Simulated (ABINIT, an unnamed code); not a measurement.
# Excitons of AlN (F-43m) on ever denser meshes, part 2 of 2

How far does the k mesh set the exciton binding of AlN (F-43m)?

ABINIT 10.8.3.22 (patched build) and the unnamed code; PBE and many-body steps on it, plane waves. Known limits of the many-body steps: not at the basis limit; bindings not settled in the k mesh.

So far. Step 13 (Empty states on the mesh, 10×10×10 mesh, 18 bands): On this mesh the gap is 3.364 eV.

**14. Denser, shifted k mesh (10×10×10)**

This step: Bethe-Salpeter equation on PBE with a scissors shift, plane waves, norm-conserving pseudopotentials.

Input file run.abi:

```
acell 3*1.0 Angstrom
rprim 
  -0.000000000000 2.183993559600 2.183993559600
  2.183993559600 -0.000000000000 2.183993559600
  2.183993559600 2.183993559600 -0.000000000000
ntypat 2
znucl 13 7
natom 2
typat 1 2
xred 
  0.000000000000 0.000000000000 0.000000000000
  0.750000000000 0.750000000000 0.750000000000
pp_dirpath "pseudos"
pseudos "Al.upf, N.upf"
ecut 36
ngkpt 10 10 10
nshiftk 1
shiftk 0.11 0.21 0.31
kptopt 3
chksymbreak 0
istwfk *1
occopt 1
irdwfk 1
optdriver 99
bs_calctype 1
mbpt_sciss 0.949 eV
bs_loband 2
nband 6
bs_exchange_term 1
bs_coulomb_term 21
bs_coupling 0
bs_algorithm 2
bs_freq_mesh 0 11 0.1 eV
zcut 0.15 eV
ecuteps 3
ecutwfn 18
inclvkb 2
mdf_epsinf 4.58
irdden 1
bs_haydock_niter 300
bs_haydock_tol -0.02 0
indata_prefix "in"
outdata_prefix "out"
tmpdata_prefix "tmp"
```

On the command line:

```bash
$ abinit run.abi > log
```

This step gave:

| Quantity | Value |
| --- | --- |
| direct gap of the transition levels | 5.201 eV |
| transitions in the window | 6000 |
| Coulomb term of one mesh cell | 0.3246 eV |

Mean over the three Cartesian directions of q; broadening 0.15 eV; transition window only. Limits: finite bands, cutoff and mesh; exciton not shown settled in the k mesh. The ε₂ by photon energy; read off at these points:

```csv
photon energy (eV),BSE,no electron-hole interaction,"Kohn-Sham, no shift"
0.00,0,0,0
0.50,0.0101,0.0054,0.008
1.00,0.0210,0.0111,0.0166
1.50,0.0336,0.0174,0.0264
2.00,0.0493,0.0247,0.0384
2.50,0.0706,0.0336,0.0544
3.00,0.102,0.0451,0.0781
3.50,0.154,0.061,0.120
4.00,0.261,0.0852,0.251
4.50,0.623,0.130,0.557
5.00,2.22,0.291,1.56
5.50,5.70,0.625,2.81
6.00,8.74,1.71,3.74
6.10,8.92,2.00,4.16
6.50,7.66,3.00,5.68
6.70,8.46,3.37,5.73
7.00,6.65,3.92,6.50
7.50,6.23,5.74,7.41
7.90,5.55,6.27,7.64
8.00,5.61,6.77,7.25
8.50,4.27,7.44,4.78
8.80,3.51,7.69,3.51
9.00,2.93,6.94,3.35
9.50,2.20,4.42,4.54
10.00,4.22,3.36,4.35
10.50,3.13,4.69,4.27
```

**15. Window without empty bands**

run.abi, as its differences from that of step 14:

```diff
@@ -15,6 +15,6 @@
 ecut 36
-ngkpt 10 10 10
+ngkpt 6 6 6
 nshiftk 1
-shiftk 0.11 0.21 0.31
-kptopt 3
+shiftk 0 0 0
+kptopt 1
 chksymbreak 0
@@ -26,17 +26,14 @@
 mbpt_sciss 0.949 eV
-bs_loband 2
-nband 6
+bs_loband 3
+nband 4
 bs_exchange_term 1
-bs_coulomb_term 21
+bs_coulomb_term 11
 bs_coupling 0
-bs_algorithm 2
-bs_freq_mesh 0 11 0.1 eV
+bs_algorithm 1
+bs_freq_mesh 0 8 0.05 eV
 zcut 0.15 eV
-ecuteps 3
+ecuteps 4
 ecutwfn 18
 inclvkb 2
-mdf_epsinf 4.58
-irdden 1
-bs_haydock_niter 300
-bs_haydock_tol -0.02 0
+irdscr 1
 indata_prefix "in"
```

On the command line:

```bash
$ abinit run.abi > log
```

The run stopped with an error.

The program's words: BSp%nbnds cannot be smaller than homo while BSp%nbnds = 4 and Dtset%nelect =     8.00

The fault put into this input: window without empty bands.

**16. The runs together**

```csv
run,mesh,transitions,broadening (eV),direct gap (eV),lowest state (eV),binding (eV),mesh cell's term (eV),tallest peak (eV),height
excitons,6×6×6,1296,0.15,5.141,4.561,0.580,0.567,6.50,11.1
triplet (no exchange term),6×6×6,1296,0.15,5.141,4.539,0.602,0.567,-,-
beyond Tamm-Dancoff,6×6×6,864,0.15,5.141,4.560,0.581,0.567,6.45,10.9
RPA with local fields (no direct term),6×6×6,1296,0.15,5.141,-,-,-,9.00,9.53
model screening,6×6×6,1296,0.15,5.141,-,-,0.541,6.50,11.5
"denser, shifted k mesh (8×8×8)",8×8×8,3072,0.15,5.235,-,-,0.406,5.70,8.65
"denser, shifted k mesh (10×10×10)",10×10×10,6000,0.15,5.201,-,-,0.325,6.10,8.92
```

**17. What came out**

| Property | Result |
| --- | --- |
| excitons | lowest state 4.561 eV (not settled in the k mesh) |
| triplet (no exchange term) | lowest state 4.539 eV (not settled in the k mesh) |
| beyond Tamm-Dancoff | lowest state 4.560 eV (not settled in the k mesh) |
| RPA with local fields (no direct term) | tallest peak 9.0 eV |
| model screening | tallest peak 6.5 eV |
| denser, shifted k mesh (8×8×8) | tallest peak 5.7 eV |
| denser, shifted k mesh (10×10×10) | tallest peak 6.1 eV |

**Reading.** On the 6×6×6 mesh the lowest exciton lies at 4.561 eV, 0.580 eV below the direct gap; one cell of the mesh carries a screened Coulomb term of 0.57 eV, so this binding is not shown settled. The rigid shift leaves the direct gap −0.28 eV from the G0W0 value, so all exciton energies with it are off by about as much; bindings are little touched. Triplet (no exchange term), against «excitons (6×6×6)»: the lowest state moves by −0.022 eV (keys changed: bs_exchange_term and bs_freq_mesh). Triplets are dark. Beyond Tamm-Dancoff, against «excitons (6×6×6)»: the lowest state stays within 0.01 eV (keys changed: bs_loband, bs_coupling and bs_freq_mesh). RPA with local fields (no direct term), against «excitons (6×6×6)»: the tallest peak goes from 6.50 eV to 9.00 eV (keys changed: bs_coulomb_term, bs_algorithm, bs_haydock_niter and bs_haydock_tol). Model screening, against «excitons (6×6×6)»: the tallest peak stays (keys changed: bs_coulomb_term, bs_algorithm, irdscr, mdf_epsinf, irdden, bs_haydock_niter and bs_haydock_tol). Denser, shifted k mesh (8×8×8), against «model screening (6×6×6)»: the tallest peak goes from 6.50 eV to 5.70 eV (keys changed: ngkpt, shiftk, kptopt and ecuteps). Denser, shifted k mesh (10×10×10), against «denser, shifted k mesh (8×8×8)»: the tallest peak goes from 5.70 eV to 6.10 eV (keys changed: ngkpt). For «beyond Tamm-Dancoff» the program prints the energy to 0.01 eV alone, so further digits and smaller shifts mean nothing. A rigid shift treats all transitions alike. In the G0W0 table the openings from the upper filled bands to the empty bands at the same k run from +1.23 to +1.66 eV (median +1.37), where the shift is +0.95 eV, so peaks stand off by such differences. Lines within a few meV of each other can be one level split by numerical noise, or distinct levels. Screening is static and electronic alone, and only transitions inside the band window count.

[Paths, hosts, dates, memory and timing lines, banners, echoed tables and standing remarks are left out of the program output.]

[Logs are printed without paths, hosts, clocks, repeated set-up lines and the standing remarks that a program may print on its own settings, such as how far it seeks lower states.]

[Runs of the session that timed out or met a known fault of the program may be left out.]

[Hosts, paths, dates, database ids (printed as entryN), source tags and the programs' standing remarks are cut or masked in the printed files.]

[G0W0 gaps are taken among the corrected bands and points alone; a level outside them can change the order at an edge.]

[Where the unnamed code stands beside ABINIT at settings called matched, ABINIT's density can come from a denser mesh and the files from another edition; pairs whose starting gaps differed by over 0.03 eV were left out, so agreement reads better than it is.]
